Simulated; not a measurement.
# NaF (Villiaumite): accuracy against cost in an optics calculation

Numerical settings are varied one series at a time, to find where the response of NaF (Villiaumite) stops changing and what that costs.

Program: an electronic-structure code. Level of theory: DFT, PBE, plane-wave PAW, default files, scalar-relativistic, independent-particle optical response without local fields. Results are calculated unless marked as measured.

### 1. The starting structure

Symmetry: Fm-3m, No. 225, cubic system. The conventional cell has a = 4.640 Å, b = 4.640 Å, c = 4.640 Å, α = 90.00°, β = 90.00°, γ = 90.00°. Na has 6 F at 2.32 Å nearest. Nearest to F lie 6 Na at 2.32 Å. Farther neighbours and most contacts between anions are not listed.

### 2. Ground state and bands

The self-consistent density comes first; it also tells whether there is a gap, which decides the occupations and the need for a Drude term.

input.yaml

```yaml
crystal:
  lattice:
    - [0.0, 2.32, 2.32]
    - [2.32, 0.0, 2.32]
    - [2.32, 2.32, 0.0]
  atoms:
    - { symbol: Na, position: [0.0, 0.0, 0.0] }
    - { symbol: F, position: [0.5, 0.5, 0.5] }
kpoints:
  mp_grid: { grid: [8, 8, 8] }
  band_path:
    path:
      - [[0.0, 0.0, 0.0], [0.5, 0.0, 0.5], [0.5, 0.25, 0.75], [0.375, 0.375, 0.75], [0.0, 0.0, 0.0], [0.5, 0.5, 0.5], [0.625, 0.25, 0.625], [0.5, 0.25, 0.75], [0.5, 0.5, 0.5], [0.375, 0.375, 0.75]]
      - [[0.625, 0.25, 0.625], [0.5, 0.0, 0.5]]
    npoints: 5
scf:
  occupations: { method: fermi_dirac, width: 0.05 }
  n_extra_bands: 6
hamiltonian:
  xc: pbe
  pseudopotentials: { kind: paw }
output:
  forces: true
  stress: true
  populations: true
  write_bands: true
```

On the command line:

```console
$ dft run input.yaml --threads 4 --pin off --max-ram 8192MiB --backend cpu --events-out ev --progress --plain --runs-dir out
```

The program printed:

```text
[...]
Crystal: 2 atoms, lattice volume = 24.974 Å³
Basis set: ecut = 420 eV, 531 PW (Γ), exchange–correlation on 48×48×48 points (8 copies of the dense FFT grid, shifted against one another)
Bands: 14, of which v1, the nominal top of the filled ones, is band 8 counted from 1 (7 counted from 0)
[...]
Space group: Fm-3m (ITA 225), of the structure as read, at distance tolerance 2.9e-5 Å
k-points: 29 of 512
[...]
preconditioner: auto → none  [insulator: Δε(μ)=6.290 eV  Ē_g=28.850 eV  σ=0.050 eV  W_gap=1.00  n_scr=8 (ndim 8)  ℏωp=27.8 eV  f_vac=0.108  D(μ)=0.00/eV (n_scr^D=0)  ε∞_Penn≈1.9]
[...]
SCF 1 converged in 6 iterations: F = -2297.425195 eV  dr2 = 5.77e-8
[...]
SCF converged after 6 iterations
Free energy (F): -2297.425195 eV
[...]
Fermi energy:    4.217376 eV
[...]
```

It took 0.4 s on 4 threads of Arm Neoverse V2, shared host; peak memory 0.26 GiB.

There is a gap, 6.29 eV on the path, so no carriers' term is needed. The cell is left with a pressure of 1.9 GPa, as it stands unrelaxed at this level.

### 3. Spectrum

With the density converged, the vertical transitions are summed over the zone.

input.yaml, the sections that differ from step 2:

```yaml
kpoints:
  mp_grid: { grid: [8, 8, 8] }
scf:
  occupations: { method: fixed }
output:
  optics:
    e_range: [0, 15]
    de: 0.05
    sigma: 0.15
    nscf_kmesh: { grid: [12, 12, 12] }
    bands: { spectra_wanted_up_to: 15 }
# crystal, hamiltonian: as in step 2
```

The program printed:

```text
[...]
Crystal: 2 atoms, lattice volume = 24.974 Å³
Basis set: ecut = 420 eV, 531 PW (Γ)
Bands: 12, of which v1, the nominal top of the filled ones, is band 8 counted from 1 (7 counted from 0)
[...]
k-points: 29 of 512
[...]
SCF 1 converged in 9 iterations: F = -2297.425309 eV  dr2 = 5.37e-12
[...]
SCF converged after 9 iterations
Free energy (F): -2297.425309 eV
[...]
Fermi energy:    0.991487 eV
[...]
(head of the table of spectra)
# eps_inf(xx yy zz) = 1.909482 1.909482 1.909482
# eps_inf_bands = all
# eps_inf_summed_bands(xx yy zz) = 1.788460 1.788460 1.788460
# eps_inf_completed(xx yy zz) = 1.909482 1.909482 1.909482
# k_sum = mesh_cells
# eps2_relative_error = 0.0013
# eps_inf_relative_error = 0.0048
# f_sum_n_eff(xx yy zz) = 4.831710 4.831710 4.831710 of n_electrons = 16.000000
# f_sum_n_eff_momentum_only(xx yy zz) = 3.707175 3.707175 3.707175
# n_bands = 17
# n_bands_set_by = photon_energy
# valid_up_to_ev = 26.209040
# evaluated_top_ev = 80.550000
# all_electron_strengths = true
# band_completion = completed
# lanczos_steps = 7
# wanted_up_to_ev = 15.000000
# change_inside_cells = 0.0003 (estimated)
```

The job ended after 2.4 s (4 threads; peak memory 0.49 GiB; 7.8 s of CPU time).

The Im ε, any direction has structure finer than the step of the table below, so its rows give means over 0.5 eV, whole bins alone (the curve runs from 0 to 15 eV). Peaks (eV: height): 11.10: 1.18, 13.85: 2.58.

The Im ε, any direction by photon energy; means over each step:

photon energy (eV), Im ε, any direction and a bar:
```
      5.5       0.00 
      6.0       0.01 
      6.5       0.27 ####
      7.0       0.51 #######
      7.5       0.61 #########
      8.0       0.67 #########
      8.5       0.72 ##########
      9.0       0.75 ###########
      9.5       0.79 ###########
     10.0       0.84 ############
     10.5       0.92 #############
     11.0       1.11 ################
     11.5       1.03 ##############
     12.0       0.84 ############
     12.5       0.71 ##########
     13.0       0.67 #########
     13.5       1.32 ##################
     14.0       2.14 ##############################
     14.5       1.18 #################
```

### 4. K-mesh of the sum at mesh points

A plain sum over mesh points converges slowly, because sharp features of the joint density of states are sampled at few places.

Changes to input.yaml since step 3:

```diff
@@ -20,3 +20,4 @@
     sigma: 0.15
-    nscf_kmesh: { grid: [12, 12, 12] }
+    nscf_kmesh: { grid: [5, 5, 5] }
+    kdotp_interpolation: "off"
     bands: { spectra_wanted_up_to: 15 }
```

The other runs of the series differ from it in this setting alone.

| k-mesh of the sum at mesh points | electronic dielectric constant ε∞, mean over x, y and z (by symmetry where fewer were run) | against the last (%) | curve against the last (%) | time | memory (GiB) |
| --- | --- | --- | --- | --- | --- |
| 5×5×5 | 1.911 | +0.05 | 76.9 | 1 s | 0.26 |
| 7×7×7 | 1.91 | -0.00 | 42.4 | 1.2 s | 0.27 |
| 9×9×9 | 1.91 | +0.00 | 28.4 | 1.3 s | 0.27 |
| 12×12×12 | 1.91 | +0.00 | 15.7 | 1.8 s | 0.29 |
| 16×16×16 | 1.91 | +0.00 | 8.2 | 2.7 s | 0.33 |
| 22×22×22 | 1.91 | +0.00 | 0.0 | 4.9 s | 0.43 |

The curve's departure is the area between Im ε of a run and of the last, over the area under the last, as far as both reach. Times are for 4 threads of Arm Neoverse V2, shared host.

The Im ε has structure finer than the step of the table below, so its rows give means over 0.5 eV, whole bins alone (the curve runs from 0 to 15 eV). Peaks (eV: height): 5×5×5 7.65: 2.60, 8.10: 1.85, 9.45: 1.53, 10.30: 4.59, 11.75: 2.90, 13.40: 1.80, 14.10: 3.03; 12×12×12 7.25: 0.929, 7.85: 0.983, 8.85: 1.28, 9.85: 1.31, 10.95: 1.46, 11.65: 1.24, 13.85: 2.64; 22×22×22 11.20: 1.17, 13.85: 2.58.

The runs together. The Im ε by photon energy; means over each step:

| photon energy (eV) | 5×5×5 | 12×12×12 | 22×22×22 |
| --- | --- | --- | --- |
| 5.5 | 0 | 0 | 0 |
| 6.0 | 0.141 | 0.0105 | 0.00754 |
| 6.5 | 0.274 | 0.300 | 0.273 |
| 7.0 | 1.2e-4 | 0.518 | 0.518 |
| 7.5 | 1.12 | 0.516 | 0.618 |
| 8.0 | 1.18 | 0.761 | 0.677 |
| 8.5 | 0.225 | 0.592 | 0.716 |
| 9.0 | 0.0913 | 0.910 | 0.747 |
| 9.5 | 1.07 | 0.612 | 0.781 |
| 10.0 | 0.922 | 1.01 | 0.828 |
| 10.5 | 1.95 | 0.764 | 0.919 |
| 11.0 | 0.00145 | 1.26 | 1.12 |
| 11.5 | 0.756 | 0.996 | 1.04 |
| 12.0 | 1.39 | 0.827 | 0.840 |
| 12.5 | 0.853 | 0.715 | 0.707 |
| 13.0 | 0.406 | 0.655 | 0.668 |
| 13.5 | 1.21 | 1.30 | 1.32 |
| 14.0 | 2.48 | 2.14 | 2.14 |
| 14.5 | 1.05 | 1.21 | 1.18 |

Even the cheapest run, 5×5×5, lies within 1 % of the last. The curve still moves by 8 % between the last two runs.

### 5. K-mesh with k·p interpolation

Interpolation inside the mesh's cells should converge on much coarser meshes.

Changes to input.yaml since step 4:

```diff
@@ -20,4 +20,3 @@
     sigma: 0.15
-    nscf_kmesh: { grid: [5, 5, 5] }
-    kdotp_interpolation: "off"
+    nscf_kmesh: { grid: [6, 6, 6] }
     bands: { spectra_wanted_up_to: 15 }
```

The other runs of the series differ from it in this setting alone.

| k-mesh with k·p interpolation | electronic dielectric constant ε∞, mean over x, y and z (by symmetry where fewer were run) | against the last (%) | main peak (eV) | curve against the last (%) | time | memory (GiB) |
| --- | --- | --- | --- | --- | --- | --- |
| 6×6×6 | 1.91 | +0.03 | 13.83 | 0.2 | 1.3 s | 0.42 |
| 10×10×10 | 1.91 | +0.01 | 13.83 | 0.2 | 1.9 s | 0.46 |
| 12×12×12 | 1.909 | +0.00 | 13.83 | 0.2 | 2.4 s | 0.49 |
| 18×18×18 | 1.909 | +0.00 | 13.83 | 0.0 | 4.4 s | 0.6 |

Times are for 4 threads of Arm Neoverse V2, shared host.

The Im ε has structure finer than the step of the table below, so its rows give means over 0.5 eV, whole bins alone (the curve runs from 0 to 15 eV). Peaks (eV: height): 6×6×6 = 12×12×12 11.10: 1.18, 13.85: 2.58; 18×18×18 11.10: 1.17, 13.85: 2.58.

The runs together. Im ε against photon energy; means over each step:

| photon energy (eV) | 6×6×6 = 12×12×12 | 18×18×18 |
| --- | --- | --- |
| 5.5 | 0 | 0 |
| 6.0 | 0.00742 | 0.00864 |
| 6.5 | 0.274 | 0.280 |
| 7.0 | 0.511 | 0.511 |
| 7.5 | 0.613 | 0.612 |
| 8.0 | 0.674 | 0.673 |
| 8.5 | 0.717 | 0.716 |
| 9.0 | 0.753 | 0.752 |
| 9.5 | 0.789 | 0.788 |
| 10.0 | 0.835 | 0.834 |
| 10.5 | 0.915 | 0.914 |
| 11.0 | 1.11 | 1.11 |
| 11.5 | 1.03 | 1.03 |
| 12.0 | 0.842 | 0.841 |
| 12.5 | 0.706 | 0.704 |
| 13.0 | 0.674 | 0.675 |
| 13.5 | 1.32 | 1.32 |
| 14.0 | 2.14 | 2.14 |
| 14.5 | 1.18 | 1.19 |

Even the cheapest run, 6×6×6, lies within 1 % of the last. The whole curve is within 5 % from 6×6×6 on.

### 6. Number of bands

Each empty band adds transitions at higher energy and a little to the static response.

Changes to input.yaml since step 5:

```diff
@@ -20,3 +20,3 @@
     sigma: 0.15
-    nscf_kmesh: { grid: [6, 6, 6] }
-    bands: { spectra_wanted_up_to: 15 }
+    nscf_kmesh: { grid: [12, 12, 12] }
+    bands: { spectra_wanted_up_to: 6 }
```

The other runs of the series differ from it in this setting alone.

| number of bands | ε∞ from the summed bands alone | against the last (%) | time | memory (GiB) |
| --- | --- | --- | --- | --- |
| 12 bands | 1.663 | -11.72 | 2.3 s | 0.45 |
| 14 bands | 1.736 | -7.85 | 2.3 s | 0.47 |
| 17 bands | 1.788 | -5.08 | 2.4 s | 0.49 |
| 24 bands | 1.847 | -1.98 | 2.6 s | 0.52 |
| 37 bands | 1.884 | +0.00 | 2.8 s | 0.58 |

Times are for 4 threads of Arm Neoverse V2, shared host.

The runs together. Im ε against photon energy; read off at these points:

| photon energy (eV) | 12 bands | 17 bands | 37 bands |
| --- | --- | --- | --- |
| 5.75 | 0 | 0 | 0 |
| 6.00 | 3.0e-4 | 3.0e-4 | 2.9e-4 |
| 6.25 | 0.0570 | 0.0568 | 0.0565 |
| 6.50 | 0.296 | 0.296 | 0.295 |
| 6.75 | 0.433 | 0.433 | 0.433 |
| 7.00 | 0.515 | 0.515 | 0.515 |
| 7.25 | 0.572 | 0.572 | 0.572 |
| 7.50 | 0.614 | 0.614 | 0.614 |
| 7.75 | 0.648 | 0.648 | 0.648 |
| 8.00 | 0.675 | 0.675 | 0.675 |
| 8.25 | 0.698 | 0.698 | 0.698 |
| 8.50 | 0.718 | 0.718 | 0.718 |
| 8.75 | 0.736 | 0.736 | 0.736 |
| 9.00 | 0.753 | 0.753 | 0.753 |
| 9.25 | 0.770 | 0.770 | 0.770 |
| 9.50 | 0.789 | 0.788 | 0.788 |
| 9.75 | 0.810 | 0.809 | 0.809 |
| 10.00 | 0.834 | 0.834 | 0.834 |
| 10.25 | 0.866 | 0.866 | 0.865 |
| 10.50 | 0.910 | 0.910 | 0.910 |

The last two runs still differ by 2.0 %, so the number of bands isn't converged to 1 % within this series. With the program's estimate for the higher bands added, the runs give 1.909 to 1.910, so the estimate removes most of this error.

### 7. Basis size

The basis has to describe filled and empty states alike.

Changes to input.yaml since step 6:

```diff
@@ -15,2 +15,4 @@
   pseudopotentials: { kind: paw }
+basis:
+  ecutwfc: 230.0
 output:
@@ -21,2 +23,2 @@
     nscf_kmesh: { grid: [12, 12, 12] }
-    bands: { spectra_wanted_up_to: 6 }
+    bands: { spectra_wanted_up_to: 15 }
```

The other runs of the series differ from it in this setting alone.

| basis size | electronic dielectric constant ε∞, mean over x, y and z (by symmetry where fewer were run) | against the last (%) | main peak (eV) | curve against the last (%) | time | memory (GiB) |
| --- | --- | --- | --- | --- | --- | --- |
| 230 eV | 1.891 | -0.96 | 14.09 | 15.1 | 1.8 s | 0.48 |
| 290 eV | 1.893 | -0.86 | 13.90 | 4.8 | 1.9 s | 0.48 |
| 360 eV | 1.908 | -0.07 | 13.83 | 0.2 | 2.2 s | 0.48 |
| 420 eV | 1.909 | -0.00 | 13.83 | 0.1 | 2.4 s | 0.49 |
| 520 eV | 1.909 | -0.00 | 13.83 | 0.0 | 2.7 s | 0.5 |
| 670 eV | 1.91 | +0.00 | 13.83 | 0.0 | 3.4 s | 0.52 |

Times are for 4 threads of Arm Neoverse V2, shared host.

Even the cheapest run, 230 eV, lies within 1 % of the last. The whole curve is within 5 % from 290 eV on.

### 8. K-mesh of the static perturbation run

This series holds local fields and the functional's kernel, unlike the sums above. Perturbation theory needs no empty bands, but the field response converges with the mesh more slowly than the energy.

input.yaml, the sections that differ from step 7:

```yaml
kpoints:
  mp_grid: { grid: [5, 5, 5] }
dielectric:
  field_mesh: kpoints
# crystal, scf, hamiltonian: as in step 7
# basis: removed
# output: removed
```

The other runs of the series differ from it in this setting alone.

| k-mesh of the static perturbation run | electronic dielectric constant ε∞, mean over x, y and z (by symmetry where fewer were run) | against the last (%) | time | memory (GiB) |
| --- | --- | --- | --- | --- |
| 5×5×5 | 1.871 | -0.05 | 0.77 s | 0.28 |
| 6×6×6 | 1.872 | -0.01 | 0.79 s | 0.29 |
| 8×8×8 | 1.872 | +0.00 | 1.2 s | 0.3 |
| 11×11×11 | 1.872 | +0.00 | 2.4 s | 0.36 |

Times are for 4 threads of Arm Neoverse V2, shared host.

Even the cheapest run, 5×5×5, lies within 1 % of the last.

### 9. Results

```
k-mesh of the sum at mesh points      : 5×5×5 (1.911, 1 s)
k-mesh with k·p interpolation         : 6×6×6 (1.910, 1.3 s)
number of bands                       : not converged (1.884, 2.8 s)
basis size                            : 230 eV (1.891, 1.8 s)
k-mesh of the static perturbation run : 5×5×5 (1.871, 0.77 s)
```

Settings that hold the static response within 1 %: basis size: 230 eV; k-mesh of the sum at mesh points: 5×5×5; k-mesh of the static perturbation run: 5×5×5; k-mesh with k·p interpolation: 6×6×6. Not converged here: number of bands (summed bands alone). The static response is most sensitive to the number of bands (summed bands alone), where the cheapest run is off by 11.7 %. For the whole curve within 5 %: k-mesh with k·p interpolation: 6×6×6; basis size: 290 eV. Converging each setting alone doesn't prove that they hold together. Convergence concerns the numerics only. In the base spectrum excitons and phonon-assisted transitions are missing, and so are local fields; PBE gaps are as a rule too small, which pulls the onset down and ε∞ up. In the base run ε includes the program's bounded estimate of what the bands above those summed add.

[Logs are printed without paths, hosts, clocks, repeated set-up lines and the standing remarks that a program may print on its own settings, such as how far it seeks lower states.]

[Hosts, paths, dates, database ids (printed as entryN), source tags and the programs' standing remarks are cut or masked in the printed files.]
